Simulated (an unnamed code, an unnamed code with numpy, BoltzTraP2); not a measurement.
# Strain and the band edges of MgS, part 2 of 2

Wanted: volume and shear deformation potentials of MgS, with elastic constants from the same runs. The cell was relaxed beforehand at this level; its volume lies 0.8 % under that of the starting entry.

unnamed code; DFT PBEsol, scalar-relativistic, plane waves, PAW.

So far. Step 6 (Strained cell: along z, +0.5 %): At this level the gap is 3.29 eV on the k-mesh of the self-consistent run, which can miss the band edges. Step 7 (Strained cell: along z, -0.5 %): The run ends at a pressure of 0.30 GPa.

## 9. Strained cell: shear along [111], -0.5 %

The same strain reversed: the difference of the two runs gives the linear term.

The cell differs from the one that the last finished run ended in (a 4.016 → 3.977 Å, b 4.016 → 3.977 Å, c 4.016 → 3.977 Å, α 59.3 → 60.7°, β 59.3 → 60.7°, γ 59.3 → 60.7°).

Contents of input.yaml:

```yaml
crystal:
  lattice:
    - [-0.0282589205, 2.8117625907, 2.8117625907]
    - [2.8117625907, -0.0282589205, 2.8117625907]
    - [2.8117625907, 2.8117625907, -0.0282589205]
  atoms:
    - { symbol: Mg, position: [0.0, 0.0, 0.0] }
    - { symbol: S, position: [0.25, 0.25, 0.25] }
kpoints:
  mp_grid: { grid: [6, 6, 6] }
hamiltonian:
  xc: pbesol
scf:
  occupations: { method: gaussian, width: 0.01 }
  n_extra_bands: 8
output:
  forces: true
  stress: true
  eigenvalues: true
  eigenstates:
    kpoints:
      - [0.0, 0.0, 0.0]
      - [0.0, 0.5, 0.5]
      - [0.5, 0.0, 0.5]
      - [0.5, 0.5, 0.0]
      - [0.0, 0.0, 0.0]
  write_potential: true
  volumetric_format: npy
relax:
  adjacent_minimum: "off"
  f_tol: 0.002
  max_steps: 30
```

Launch:

```
dft run input.yaml --threads 2 --pin off --max-ram 5120MiB --backend cpu --events-out ev --progress --plain --runs-dir out
```

Numbers of over 12 decimals in the logs are rounded to 6 here.

The log of the run:

```text
[...]
Crystal: 2 atoms, lattice volume = 45.130 Å³
Basis set: ecut = 420 eV, 887 PW (Γ), exchange–correlation on 54×54×54 points (8 copies of the dense FFT grid, shifted against one another)
Bands: 16, of which v1, the nominal top of the filled ones, is band 8 counted from 1 (7 counted from 0)
Symmetry: 6 space group operations
[...]
k-point 31: bands = [... 4 lower, -7.4452, -0.0561, 2.7333, 2.7333, 8.0551, 10.5527, 10.5527, 11.5691, ... 4 higher]
--- Relaxed structure (4 steps of the walk, 4 accepted, 0 SCFs on fresh bases) ---
  F+E_penalty+E_count = -2799.76023400 eV   max|allowed force component| = 1.047e-3 eV/Å
  atoms:
    - { symbol: Mg, position: [-0.000984047, -0.000984047, -0.000984047] }
    - { symbol: S, position: [0.250984, 0.250984, 0.250984] }
[key lines of the parts left out:]
SCF converged after 2 iterations
Free energy (F): -2799.760234 eV
Fermi energy:    4.800243 eV
P = ⅓ Tr σ = 0.0021 GPa (0.021 kbar)
```

Elapsed: 4.5 s, on 2 threads of Arm Neoverse V1, shared host; peak memory 0.38 GiB.

From the run's Fermi level; bands 1 to 8 are filled. Levels at the listed points:

```
 k1   k2   k3  band 6 (eV)  band 7 (eV)  band 8 (eV)  band 9 (eV)  band 10 (eV)  band 11 (eV)
  0    0    0       -1.716       -1.716       -1.629        1.629           6.1           6.1
  0  0.5  0.5       -4.553       -2.783       -2.695        2.014          3.85         9.373
0.5    0  0.5       -4.553       -2.783       -2.695        2.014          3.85         9.373
0.5  0.5    0       -4.553       -2.783       -2.695        2.014          3.85         9.373
  0    0    0       -1.716       -1.716       -1.629        1.629           6.1           6.1
```

The relaxation ends 0.5 meV an atom lower, with a largest force component of 0.0010 eV/Å.

## 10. Deformation potentials

Levels of different cells share no zero. Differences between bands need none; single edges are taken against the potential at the nuclei and a deep semicore band.

This step: DFT PBEsol, scalar-relativistic, plane waves, PAW (unnamed code with numpy post-processing).

Numbers from this step:

| Quantity | Value |
| --- | --- |
| bulk modulus | 57.8 GPa |
| conduction volume potential | -1.83 eV, from the deepest semicore band |
| valence volume potential | 3.011 eV, from the deepest semicore band |
| C11 | 70.6 GPa |
| C12 | 51.3 GPa |
| C44 | 28 GPa |
| shear deformation potential b | -0.873 eV (Bir-Pikus, valence band at Γ) |
| shear deformation potential d | -3.441 eV (Bir-Pikus, valence band at Γ) |
| Ξu of the X valleys | 2.259 eV, Herring-Vogt Xi_u of that conduction valley |
| volume deformation potential of the gap | -4.841 eV, dE_gap/dlnV |
| pressure coefficient of the gap | 83.8 meV/GPa |

Central differences at +-0.005; hydro per unit volume strain; trig: xy = yz = xz; mean over a degenerate set; potential at the nuclei: smooth potential under a Gaussian of 0.2 Å, mean over atoms; neither reference gives absolute potentials. Deformation, by row:

```
strain        band  point  kx (Å⁻¹)  ky (Å⁻¹)  kz (Å⁻¹)  dE/d(strain), from the electrostatic potential at the nuclei (eV)  the same from the deepest semicore band (eV)  lowest branch less the mean (eV)  highest branch less the mean (eV)
 hydro  conduction      Γ         0         0         0                                                             -3.371                                         -1.83                                 -                                  -
 hydro  conduction      X    -1.112         0         0                                                              2.342                                         3.883                                 -                                  -
 hydro     valence      Γ         0         0         0                                                               1.47                                         3.011                                 0                                  0
    zz  conduction      Γ         0         0         0                                                             -3.374                                        -1.823                                 -                                  -
    zz  conduction      X    -1.112         0         0                                                              1.585                                         3.137                                 -                                  -
    zz  conduction      X         0         0    -1.112                                                              3.844                                         5.395                                 -                                  -
    zz     valence      Γ         0         0         0                                                              1.469                                         3.021                            -1.747                              0.873
  trig  conduction      Γ         0         0         0                                                              -0.02                                        -0.018                                 -                                  -
  trig  conduction      X    -1.112         0         0                                                                  0                                         0.001                                 -                                  -
  trig     valence      Γ         0         0         0                                                              0.002                                         0.003                            -11.92                               5.96
```

One per cent more volume, by uniform scaling, moves the gap of 3.32 eV by -48 meV.

## 11. Results

| Property | Result |
| --- | --- |
| bulk modulus | 57.8 GPa |
| conduction volume potential | -1.83 eV, from the deepest semicore band |
| valence volume potential | 3.011 eV, from the deepest semicore band |
| C11 | 70.6 GPa |
| C12 | 51.3 GPa |
| C44 | 28 GPa |
| shear deformation potential b | -0.873 eV (Bir-Pikus, valence band at Γ) |
| shear deformation potential d | -3.441 eV (Bir-Pikus, valence band at Γ) |
| Ξu of the X valleys | 2.259 eV, Herring-Vogt Xi_u of that conduction valley |
| volume deformation potential of the gap | -4.841 eV, dE_gap/dlnV |
| pressure coefficient of the gap | 83.8 meV/GPa |

What this shows: The gap changes by -4.84 eV per unit of uniform volume strain, and by 84 meV per GPa of hydrostatic pressure. Uniform shrinking of the cell opens the gap. Strain of the matching symmetry splits the higher X valleys, which are nearly empty at low doping. Differences between bands need no reference. Shifts of a single edge depend on the reference, and neither one used here is absolute. Without spin–orbit coupling the valence top is threefold; the coupling would split off one band and change the heavy-hole masses.

[Launcher and loader lines and one remark on files are left out of these logs.]

[Logs are printed without paths, hosts, clocks, repeated set-up lines and the standing remarks that a program may print on its own settings, such as how far it seeks lower states.]

[Hosts, paths, dates, database ids (printed as entryN), source tags and the programs' standing remarks are cut or masked in the printed files.]
